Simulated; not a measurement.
# How well the gap of SrZrS3 (Pnma) can be computed, part 2 of 3

The study climbs from cheap functionals to G0W0 on SrZrS3 (Pnma) and then asks what each convergence step is worth.

Density functionals, hybrids, G0W0, plane waves, PAW. Known limits of the many-body steps: not at the basis limit; no spin-orbit coupling; coarse k mesh.

So far. Step 4 (HSE06): The gap stands +0.92 eV against LDA. Step 5 (PBE0): The gap stands +1.61 eV against LDA.

In doubt: masses and optical values from hybrid runs of this build are listed as unsure (step 10), which bears on the screening that GW takes from such a start.

## Step 6: Dielectric tensor

ε∞ sets how strongly the crystal screens. Perturbation theory gives it with local fields and without a sum over empty bands.

This step: dielectric response by perturbation theory, LDA, plane waves, PAW.

The input, input.yaml:

```yaml
crystal:
  lattice:
    - [8.504, 0.0, 0.0]
    - [0.0, 3.82, 0.0]
    - [0.0, 0.0, 13.917]
  atoms:
    - { symbol: Sr, position: [0.0639569383, 0.25, 0.1809669861] }
    - { symbol: Sr, position: [0.9360430617, 0.75, 0.8190330139] }
    - { symbol: Sr, position: [0.5639569383, 0.25, 0.3190330139] }
    - { symbol: Sr, position: [0.4360430617, 0.75, 0.6809669861] }
    - { symbol: Zr, position: [0.6733195468, 0.75, 0.0554089213] }
    - { symbol: Zr, position: [0.1733195468, 0.75, 0.4445910787] }
    - { symbol: Zr, position: [0.8266804532, 0.25, 0.5554089213] }
    - { symbol: Zr, position: [0.3266804532, 0.25, 0.9445910787] }
    - { symbol: S, position: [0.6626736242, 0.75, 0.4842720432] }
    - { symbol: S, position: [0.2073510717, 0.25, 0.7845789962] }
    - { symbol: S, position: [0.4866046753, 0.25, 0.1053468256] }
    - { symbol: S, position: [0.9866046753, 0.25, 0.3946531744] }
    - { symbol: S, position: [0.3373263758, 0.25, 0.5157279568] }
    - { symbol: S, position: [0.0133953247, 0.75, 0.6053468256] }
    - { symbol: S, position: [0.1626736242, 0.75, 0.0157279568] }
    - { symbol: S, position: [0.7073510717, 0.25, 0.7154210038] }
    - { symbol: S, position: [0.2926489283, 0.75, 0.2845789962] }
    - { symbol: S, position: [0.7926489283, 0.75, 0.2154210038] }
    - { symbol: S, position: [0.8373263758, 0.25, 0.9842720432] }
    - { symbol: S, position: [0.5133953247, 0.75, 0.8946531744] }
kpoints:
  mp_grid: { grid: [4, 6, 2] }
hamiltonian:
  xc: lda
scf:
  occupations: { method: fixed }
dielectric: {}
```

Started as:

```console
$ dft run input.yaml --threads 32 --pin off --max-ram 129024MiB --backend cuda --events-out ev --progress --plain --runs-dir out --devices 1 --max-vram 157GiB  # rebuilt from the run's record
```

Numbers of over 12 decimals in the logs are rounded to 6 here.

What it wrote:

```text
GPUs: using 1 of 1 available (devices: 1).
[...]
Crystal: 20 atoms, lattice volume = 452.098 Å³
Basis set: ecut = 420 eV, 8843 PW (Γ), exchange–correlation on 120×60×192 points (8 copies of the dense FFT grid, shifted against one another)
Bands: 100, of which v1, the nominal top of the filled ones, is band 80 counted from 1 (79 counted from 0)
Symmetry: 8 space group operations
k-points: 28 of 48 (irreducible under 1 space group operation, time reversal used)
[...]
SCF iter   1: F=—  HF=-40559.202574 eV  |F-HF|=—  |Δ(HF+E_count)|=         —  Δρ=6.18e-3  dr2=2.00e-1  ethr=1.77e-3  ⟨swp⟩=5.0  Hψ=10816  notcnv=0  defer=476
[...]
SCF iter   2: F=—  HF=-40559.164381 eV  |F-HF|=—  |Δ(HF+E_count)|=   3.82e-2  Δρ=2.94e-3  dr2=3.52e-2  ethr=1.25e-4  ⟨swp⟩=2.0  Hψ=4242  notcnv=0  defer=500
[...]
SCF iter  10: F=-40559.154456 eV  HF=-40559.154456 eV  |F-HF|=6.55e-11  |Δ(HF+E_count)|=  2.18e-11  Δρ=1.18e-7  dr2=8.67e-11  ethr=1.00e-12  ⟨swp⟩=13.7  Hψ=15360  notcnv=0
SCF 1 converged in 10 iterations: F = -40559.154456 eV  dr2 = 8.67e-11
[...]
the response reads at least the filled bands of the reference SCF and the lowest empty band at each k-point, and that SCF's band table does not vouch for those bands. The notice of the band table in this run's record says why
[...]
Eigensolver: Dense (42 Hₖ)
[...]
SCF 1 converged in 5 iterations: F = -40558.903060 eV  dr2 = 2.72e-8
[...]
SCF converged after 10 iterations
Free energy (F): -40559.154456 eV
[...]
Internal energy: -40559.154456 eV  (E = F + TS)
E sigma→0 (E₀):  -40559.154456 eV
Fermi energy:    7.926878 eV
[...]
--- Band table (eV; the first three rows and the last of 28) ---
[... rows of the band table ...]
--- Dielectric response (ions clamped): 3 representative field directions + reference, inside a basis on a mesh of 336 k-points (Σ response iterations 18) ---
  ε∞ (high-frequency dielectric tensor):
        7.557267     0.000000    -0.000000
        0.000000     9.695667     0.000000
       -0.000000     0.000000     7.449200
  Born effective charges Z* (e; rows j = field, columns β = displacement):
    site 0:
         2.92749    0.00000   -0.28887
         0.00000    2.20499   -0.00000
         0.51372   -0.00000    3.06995
    site 1:
         2.92749    0.00000   -0.28887
         0.00000    2.20499   -0.00000
[...]
site 2:
[...]
site 3:
[...]
site 4:
[...]
site 5:
[...]
site 6:
[...]
site 7:
[...]
site 16:
[...]
site 17:
[...]
site 18:
[...]
0.69140    0.00000   -1.82799
    site 19:
        -2.37512    0.00000   -0.36482
         0.00000   -3.50399    0.00000
        -0.49135    0.00000   -2.22366
  Z* charge neutrality: 8.831e-3 e pre-enforcement
  solved inside a basis spanned on kpoints, on 6×14×4 k-points, taken by the longest dipole's decay: ε∞ is read to err by 5.8e-2, Z* by 8.3e-2 e (field_mesh: kpoints solves on kpoints); Z* is corrected for what the basis lacks
```

The job ended after 14 s (1 × NVIDIA GB200 with 32 threads of Arm Neoverse V2, shared host; peak memory 8.4 GiB).

This step gave:

```
stated error of ε∞ : 0.058
```

One over ε∞ averages 0.12, well under the quarter of exact exchange in PBE0, which by this rule of thumb may open the gap too far, though a start with so narrow a gap overstates ε∞.

High-frequency dielectric tensor:

```
7.56 0.00 0.00
0.00 9.70 0.00
0.00 0.00 7.45
```

## Step 7: G0W0, 2×4×2 mesh, 221 empty bands, screening to 36 eV

G0W0 replaces the xc potential by the self-energy, built once from these orbitals. Only a window of levels is corrected, while the sums run over the empty bands that the input names.

This step: G0W0 on LDA, plane waves, PAW.

Changes to input.yaml since step 6:

```diff
@@ -27,3 +27,3 @@
 kpoints:
-  mp_grid: { grid: [4, 6, 2] }
+  mp_grid: { grid: [2, 4, 2] }
 hamiltonian:
@@ -32,2 +32,7 @@
   occupations: { method: fixed }
-dielectric: {}
+gw:
+  n_empty_bands: 221
+  ecut_chi: 36
+  qp_bands: [v2, c2]
+  qp_kpoints: band_edges
+  screening: { model: contour_deformation }
```

What it wrote:

```text
GPUs: using 1 of 1 available (devices: 1).
[...]
GPU FFT provider: cuFFT
GPU libraries: cuBLAS 13.8.1, cuFFT 12.4.0, cuSOLVER 12.3.2
[...]
Crystal: 20 atoms, lattice volume = 452.098 Å³
Basis set: ecut = 420 eV, 8843 PW (Γ)
Bands: 100, of which v1, the nominal top of the filled ones, is band 80 counted from 1 (79 counted from 0)
Symmetry: 8 space group operations
[...]
k-points: 12 of 16
[...]
1    82      8.4491    -9.0693    -3.7317   -13.9613  0.7666     9.6402     9.6095  root
[...]
8    79      7.2068   -17.8792     2.5467   -15.5653  0.7509     7.4386     7.4397  root
     8    80      7.2068   -17.8792     2.5467   -15.5653  0.7509     7.4386     7.4397  root
     8    81      9.3826   -10.0139    -4.0576   -15.3861  0.7573    10.7431    10.6973  root
     8    82      9.3826   -10.0139    -4.0576   -15.3861  0.7573    10.7431    10.6973  root
[key lines of the parts left out:]
SCF converged after 8 iterations
Free energy (F): -40559.086028 eV
Fermi energy:    7.930449 eV
```

Elapsed: 8.2 s, on 1 × NVIDIA GB200 with 32 threads; peak memory 2.1 GiB.

This step gave:

| Property | Result |
| --- | --- |
| bands summed | 301 |
| RPA ε∞ on this mesh (eigenvalues) | 7.251, 7.542, 10.70 |
| plane waves in the screening matrix | 207 |
| G0W0 gap on the mesh | 1.178 eV |
| k of the valence top | 0, 0, 0 |
| k of the conduction bottom | 0, 0, 0 |
| starting gap on the mesh | 0.3730 eV |
| least direct G0W0 gap on the computed points | 1.178 eV |

The gap on the mesh goes from 0.37 eV to 1.18 eV, a correction of +0.80 eV. Between the two edge states, bare exchange in place of the xc potential would open the gap by 6.86 eV, and correlation takes back 6.05 eV.

## Step 8: G0W0, 2×4×2 mesh, 627 empty bands, screening to 72 eV

Another rung: the empty bands reach about as high as the screening cutoff, so the two stay in balance.

Changes to input.yaml since step 7:

```diff
@@ -33,4 +33,4 @@
 gw:
-  n_empty_bands: 221
-  ecut_chi: 36
+  n_empty_bands: 627
+  ecut_chi: 72
   qp_bands: [v2, c2]
```

What it wrote:

```text
GPUs: using 1 of 1 available (devices: 1).
[...]
GPU FFT provider: cuFFT
GPU libraries: cuBLAS 13.8.1, cuFFT 12.4.0, cuSOLVER 12.3.2
[...]
Crystal: 20 atoms, lattice volume = 452.098 Å³
Basis set: ecut = 420 eV, 8843 PW (Γ)
Bands: 100, of which v1, the nominal top of the filled ones, is band 80 counted from 1 (79 counted from 0)
Symmetry: 8 space group operations
[...]
k-points: 12 of 16
[...]
1    82      8.4491    -9.0693    -4.1200   -13.9613  0.7594     9.2345     9.2211  root
[...]
8    79      7.2068   -17.8792     2.1619   -15.5653  0.7405     7.0543     7.0548  root
     8    80      7.2068   -17.8792     2.1619   -15.5653  0.7405     7.0543     7.0548  root
     8    81      9.3826   -10.0139    -4.4976   -15.3861  0.7487    10.2773    10.2572  root
     8    82      9.3826   -10.0139    -4.4976   -15.3861  0.7487    10.2773    10.2572  root
[key lines of the parts left out:]
SCF converged after 8 iterations
Free energy (F): -40559.086028 eV
Fermi energy:    7.930449 eV
```

It took 18 s on 1 × NVIDIA GB200 with 32 threads; peak memory 3.8 GiB.

This step gave:

```
bands summed                                 : 707
RPA ε∞ on this mesh (eigenvalues)            : 7.171, 7.464, 10.57
plane waves in the screening matrix          : 641
G0W0 gap on the mesh                         : 1.222 eV
k of the valence top                         : 0, 0, 0
k of the conduction bottom                   : 0, 0, 0
starting gap on the mesh                     : 0.3730 eV
least direct G0W0 gap on the computed points : 1.222 eV
```

Against the run with 2×4×2 mesh, 221 empty bands, screening to 36 eV, the gap moves by +0.04 eV.

## Step 9: G0W0, 2×4×2 mesh, 1349 empty bands, screening to 120 eV

Changes to input.yaml since step 8:

```diff
@@ -33,4 +33,4 @@
 gw:
-  n_empty_bands: 627
-  ecut_chi: 72
+  n_empty_bands: 1349
+  ecut_chi: 120.0
   qp_bands: [v2, c2]
```

What it wrote:

```text
GPUs: using 1 of 1 available (devices: 1).
[...]
GPU FFT provider: cuFFT
GPU libraries: cuBLAS 13.8.1, cuFFT 12.4.0, cuSOLVER 12.3.2
[...]
Crystal: 20 atoms, lattice volume = 452.098 Å³
Basis set: ecut = 420 eV, 8843 PW (Γ)
Bands: 100, of which v1, the nominal top of the filled ones, is band 80 counted from 1 (79 counted from 0)
Symmetry: 8 space group operations
[...]
k-points: 12 of 16
[...]
GPU buffer pool allocated for 155520 grid points (all kernels)
[...]
SCF iter   1: F=—  HF=-40559.130774 eV  |F-HF|=—  |Δ(HF+E_count)|=         —  Δρ=6.08e-3  dr2=1.85e-1  ethr=1.77e-3  ⟨swp⟩=5.1  Hψ=4646  notcnv=0  defer=206
[...]
SCF iter   8: F=-40559.086028 eV  HF=-40559.086028 eV  |F-HF|=4.29e-9  |Δ(HF+E_count)|=   1.31e-8  Δρ=1.33e-6  dr2=1.01e-8  ethr=6.25e-11  ⟨swp⟩=14.8  Hψ=6383  notcnv=0
SCF 1 converged in 8 iterations: F = -40559.086028 eV  dr2 = 1.01e-8
[...]
G₀W₀ screening: q 1/12
[... further progress lines ...]
SCF converged after 8 iterations
Free energy (F): -40559.086028 eV
[...]
Internal energy: -40559.086028 eV  (E = F + TS)
E sigma→0 (E₀):  -40559.086028 eV
Fermi energy:    7.930449 eV
[...]
--- Band table (eV; the first three rows and the last of 12) ---
[... rows of the band table ...]
[...]
0    79      7.7069   -17.7112     1.7276   -15.6203  0.7355     7.3394     7.3436  root
     0    80      7.9304   -18.0322     1.6489   -16.0246  0.7396     7.5683     7.5717  root
     0    81      8.3034    -8.6500    -4.2500   -13.5006  0.7616     8.9113     8.9040  root
     0    82      8.6335    -9.6807    -4.3039   -14.5686  0.7496     9.2248     9.2176  root
     1    79      7.8108   -17.8220     1.6622   -15.8032  0.7379     7.4507     7.4541  root
     1    80      7.8108   -17.8220     1.6622   -15.8032  0.7379     7.4507     7.4541  root
     1    81      8.4491    -9.0693    -4.2938   -13.9613  0.7568     9.0556     9.0474  root
     1    82      8.4491    -9.0693    -4.2938   -13.9613  0.7568     9.0556     9.0474  root
     4    79      6.8240   -18.1097     2.1404   -15.5320  0.7312     6.3812     6.3867  root
     4    80      6.8240   -18.1097     2.1404   -15.5320  0.7312     6.3812     6.3867  root
     4    81      9.2262    -9.8826    -4.5079   -15.0360  0.7497     9.8820     9.8717  root
     4    82      9.2262    -9.8826    -4.5079   -15.0360  0.7497     9.8820     9.8717  root
     5    79      6.8678   -17.7242     2.0804   -15.2261  0.7285     6.4451     6.4502  root
     5    80      6.8678   -17.7242     2.0804   -15.2261  0.7285     6.4451     6.4502  root
     5    81      9.3178    -9.8782    -4.6228   -15.1688  0.7481     9.9972     9.9856  root
     5    82      9.3178    -9.8782    -4.6228   -15.1688  0.7481     9.9972     9.9856  root
     6    79      7.1470   -17.8609     1.8143   -15.6560  0.7388     6.7527     6.7564  root
     6    80      7.1470   -17.8609     1.8143   -15.6560  0.7388     6.7527     6.7564  root
     6    81      8.8337    -9.3610    -4.6248   -14.6392  0.7491     9.4976     9.4870  root
     6    82      8.8337    -9.3610    -4.6248   -14.6392  0.7491     9.4976     9.4870  root
     7    79      7.3289   -18.1595     1.8748   -15.8751  0.7410     6.9156     6.9192  root
     7    80      7.3289   -18.1595     1.8748   -15.8751  0.7410     6.9156     6.9192  root
     7    81      8.8835    -9.5710    -4.6501   -14.8737  0.7459     9.5465     9.5362  root
     7    82      8.8835    -9.5710    -4.6501   -14.8737  0.7459     9.5465     9.5362  root
     8    79      7.2068   -17.8792     1.9072   -15.5653  0.7367     6.7961     6.8002  root
     8    80      7.2068   -17.8792     1.9072   -15.5653  0.7367     6.7961     6.8002  root
     8    81      9.3826   -10.0139    -4.6975   -15.3861  0.7456    10.0692    10.0573  root
     8    82      9.3826   -10.0139    -4.6975   -15.3861  0.7456    10.0692    10.0573  root
```

Run time: 51 s. Hardware: 1 × NVIDIA GB200 with 32 threads; peak memory 7.6 GiB.

This step gave:

* bands summed: 1429
* RPA ε∞ on this mesh (eigenvalues): 7.158, 7.453, 10.56
* plane waves in the screening matrix: 1349
* q-points in the mesh: 16
* G0W0 gap on the mesh: 1.332 eV
* k of the valence top: 0, 0, 0
* k of the conduction bottom: 0, 0, 0
* starting gap on the mesh: 0.3730 eV
* Z at the valence top: 0.7396
* Z at the conduction bottom: 0.7616
* least direct G0W0 gap on the computed points: 1.332 eV

Against the run with 2×4×2 mesh, 627 empty bands, screening to 72 eV, the gap moves by +0.11 eV.

Limits: finite bands, cutoff and mesh; no spin-orbit coupling; coarse k mesh. v1 is the top filled band, c1 the lowest empty one. The levels before and after the correction (eV, zero at the valence-band top of each column):

```
           conduction bottom  valence top
Kohn-Sham               0.37         0.00
     G0W0               1.33         0.00
```

```
           level  occupation  energy (eV)
Kohn-Sham   Γ v2           2       -0.224
Kohn-Sham   Γ v1           2        0.000
Kohn-Sham   Γ c1           0        0.373
Kohn-Sham   Γ c2           0        0.703
     G0W0   Γ v2           2       -0.228
     G0W0   Γ v1           2        0.000
     G0W0   Γ c1           0        1.332
     G0W0   Γ c2           0        1.646
```

How the two edges are built up, in eV (the quasiparticle level is the starting level plus Σx plus Σc less Vxc):

```
       run               edge  start      Σx     Σc     Vxc     Z    QP
 301 bands        valence top   7.93  -18.03   2.34  -16.02  0.76  8.26
 301 bands  conduction bottom   8.30   -8.65  -3.71  -13.50  0.77  9.44
 707 bands        valence top   7.93  -18.03   1.92  -16.02  0.74  7.85
 707 bands  conduction bottom   8.30   -8.65  -4.09  -13.50  0.76  9.07
1429 bands        valence top   7.93  -18.03   1.65  -16.02  0.74  7.57
1429 bands  conduction bottom   8.30   -8.65  -4.25  -13.50  0.76  8.90
```

## Step 10: G0W0@HSE06, 2×4×2 mesh, 627 empty bands, screening to 72 eV

One-shot GW remembers its start. Another functional's orbitals and levels show by how much. Bands and cutoff differ from the step before, so it is read against an earlier run that matches them.

This step: G0W0 on HSE06, plane waves, PAW.

Changes to input.yaml since step 9:

```diff
@@ -29,3 +29,3 @@
 hamiltonian:
-  xc: lda
+  xc: hse06
 scf:
@@ -33,4 +33,4 @@
 gw:
-  n_empty_bands: 1349
-  ecut_chi: 120.0
+  n_empty_bands: 627
+  ecut_chi: 72
   qp_bands: [v2, c2]
```

What it wrote:

```text
GPUs: using 1 of 1 available (devices: 1).
[...]
Crystal: 20 atoms, lattice volume = 452.098 Å³
Basis set: ecut = 420 eV, 8843 PW (Γ)
Bands: 100, of which v1, the nominal top of the filled ones, is band 80 counted from 1 (79 counted from 0)
Symmetry: 8 space group operations
[...]
k-points: 12 of 16
[...]
1    81      9.0813    -8.5114    -3.9871   -12.8676  0.7967     9.4520     9.4504  root
     1    82      9.0813    -8.5114    -3.9871   -12.8676  0.7967     9.4520     9.4504  root
[...]
11    79      6.3556   -17.7802     2.2550   -15.5516  0.7734     6.3819     6.3820  root
    11    80      6.3556   -17.7802     2.2550   -15.5516  0.7734     6.3819     6.3820  root
    11    81     10.1370    -9.5451    -4.1809   -14.1567  0.7870    10.5702    10.5677  root
    11    82     10.1370    -9.5451    -4.1809   -14.1567  0.7870    10.5702    10.5677  root
[key lines of the parts left out:]
Fermi energy:    7.642070 eV
```

Wall time 73 s (1 × NVIDIA GB200 with 32 threads); peak memory 4.6 GiB.

This step gave:

| Item | Value |
| --- | --- |
| bands summed | 707 |
| RPA ε∞ on this mesh (eigenvalues) | 5.255, 5.337, 6.695 |
| plane waves in the screening matrix | 641 |
| G0W0 gap on the mesh | 1.570 eV |
| k of the valence top | 0, 0, 0 |
| k of the conduction bottom | 0, 0, 0 |
| starting gap on the mesh | 1.300 eV |
| least direct G0W0 gap on the computed points | 1.570 eV |

Against the run with 2×4×2 mesh, 627 empty bands, screening to 72 eV on LDA, the gap moves by +0.35 eV, while the start moved by +0.93 eV.

## Step 11: G0W0@LDA, 2×4×2 mesh, 627 empty bands, screening to 72 eV, plasmon pole

A plasmon pole stands in for the full frequency dependence of the screening; this run shows what that costs in accuracy.

This step: G0W0 on LDA, plane waves, PAW.

Changes to input.yaml since step 10:

```diff
@@ -29,3 +29,3 @@
 hamiltonian:
-  xc: hse06
+  xc: lda
 scf:
@@ -37,2 +37,2 @@
   qp_kpoints: band_edges
-  screening: { model: contour_deformation }
+  screening: { model: godby_needs }
```

What it wrote:

```text
GPUs: using 1 of 1 available (devices: 1).
[...]
GPU FFT provider: cuFFT
GPU libraries: cuBLAS 13.8.1, cuFFT 12.4.0, cuSOLVER 12.3.2
[...]
Crystal: 20 atoms, lattice volume = 452.098 Å³
Basis set: ecut = 420 eV, 8843 PW (Γ)
Bands: 100, of which v1, the nominal top of the filled ones, is band 80 counted from 1 (79 counted from 0)
Symmetry: 8 space group operations
[...]
k-points: 12 of 16
[...]
1    82      8.4491    -9.0693    -4.0916   -13.9613  0.7894     9.2533     9.2496  root
[...]
8    79      7.2068   -17.8792     2.1679   -15.5653  0.7756     7.0607     7.0609  root
     8    80      7.2068   -17.8792     2.1679   -15.5653  0.7756     7.0607     7.0609  root
     8    81      9.3826   -10.0139    -4.4394   -15.3861  0.7836    10.3206    10.3155  root
     8    82      9.3826   -10.0139    -4.4394   -15.3861  0.7836    10.3206    10.3155  root
[key lines of the parts left out:]
SCF converged after 8 iterations
Free energy (F): -40559.086028 eV
Fermi energy:    7.930449 eV
```

Elapsed: 16 s, on 1 × NVIDIA GB200 with 32 threads; peak memory 3.7 GiB; 84 s of CPU time.

This step gave:

| Quantity | Value |
| --- | --- |
| bands summed | 707 |
| plasmon-pole fit frequency | 22.09 eV |
| RPA ε∞ on this mesh (eigenvalues) | 7.171, 7.464, 10.57 |
| plane waves in the screening matrix | 641 |
| G0W0 gap on the mesh | 1.224 eV |
| k of the valence top | 0, 0, 0 |
| k of the conduction bottom | 0, 0, 0 |
| starting gap on the mesh | 0.3730 eV |
| least direct G0W0 gap on the computed points | 1.224 eV |

Against the run with 2×4×2 mesh, 627 empty bands, screening to 72 eV, the gap moves by +0.002 eV.

(Part 2 of 3 ends here.)

[Paths, hosts, dates, memory and timing lines, banners, echoed tables and standing remarks are left out of the program output.]

[Logs are printed without paths, hosts, clocks, repeated set-up lines and the standing remarks that a program may print on its own settings, such as how far it seeks lower states.]

[Runs of the session that timed out or met a known fault of the program may be left out.]

[Cells called generated may have been cut or substituted from an entry of the Crystallography Open Database or the Materials Project.]

[Hosts, paths, dates, database ids (printed as entryN), source tags and the programs' standing remarks are cut or masked in the printed files.]
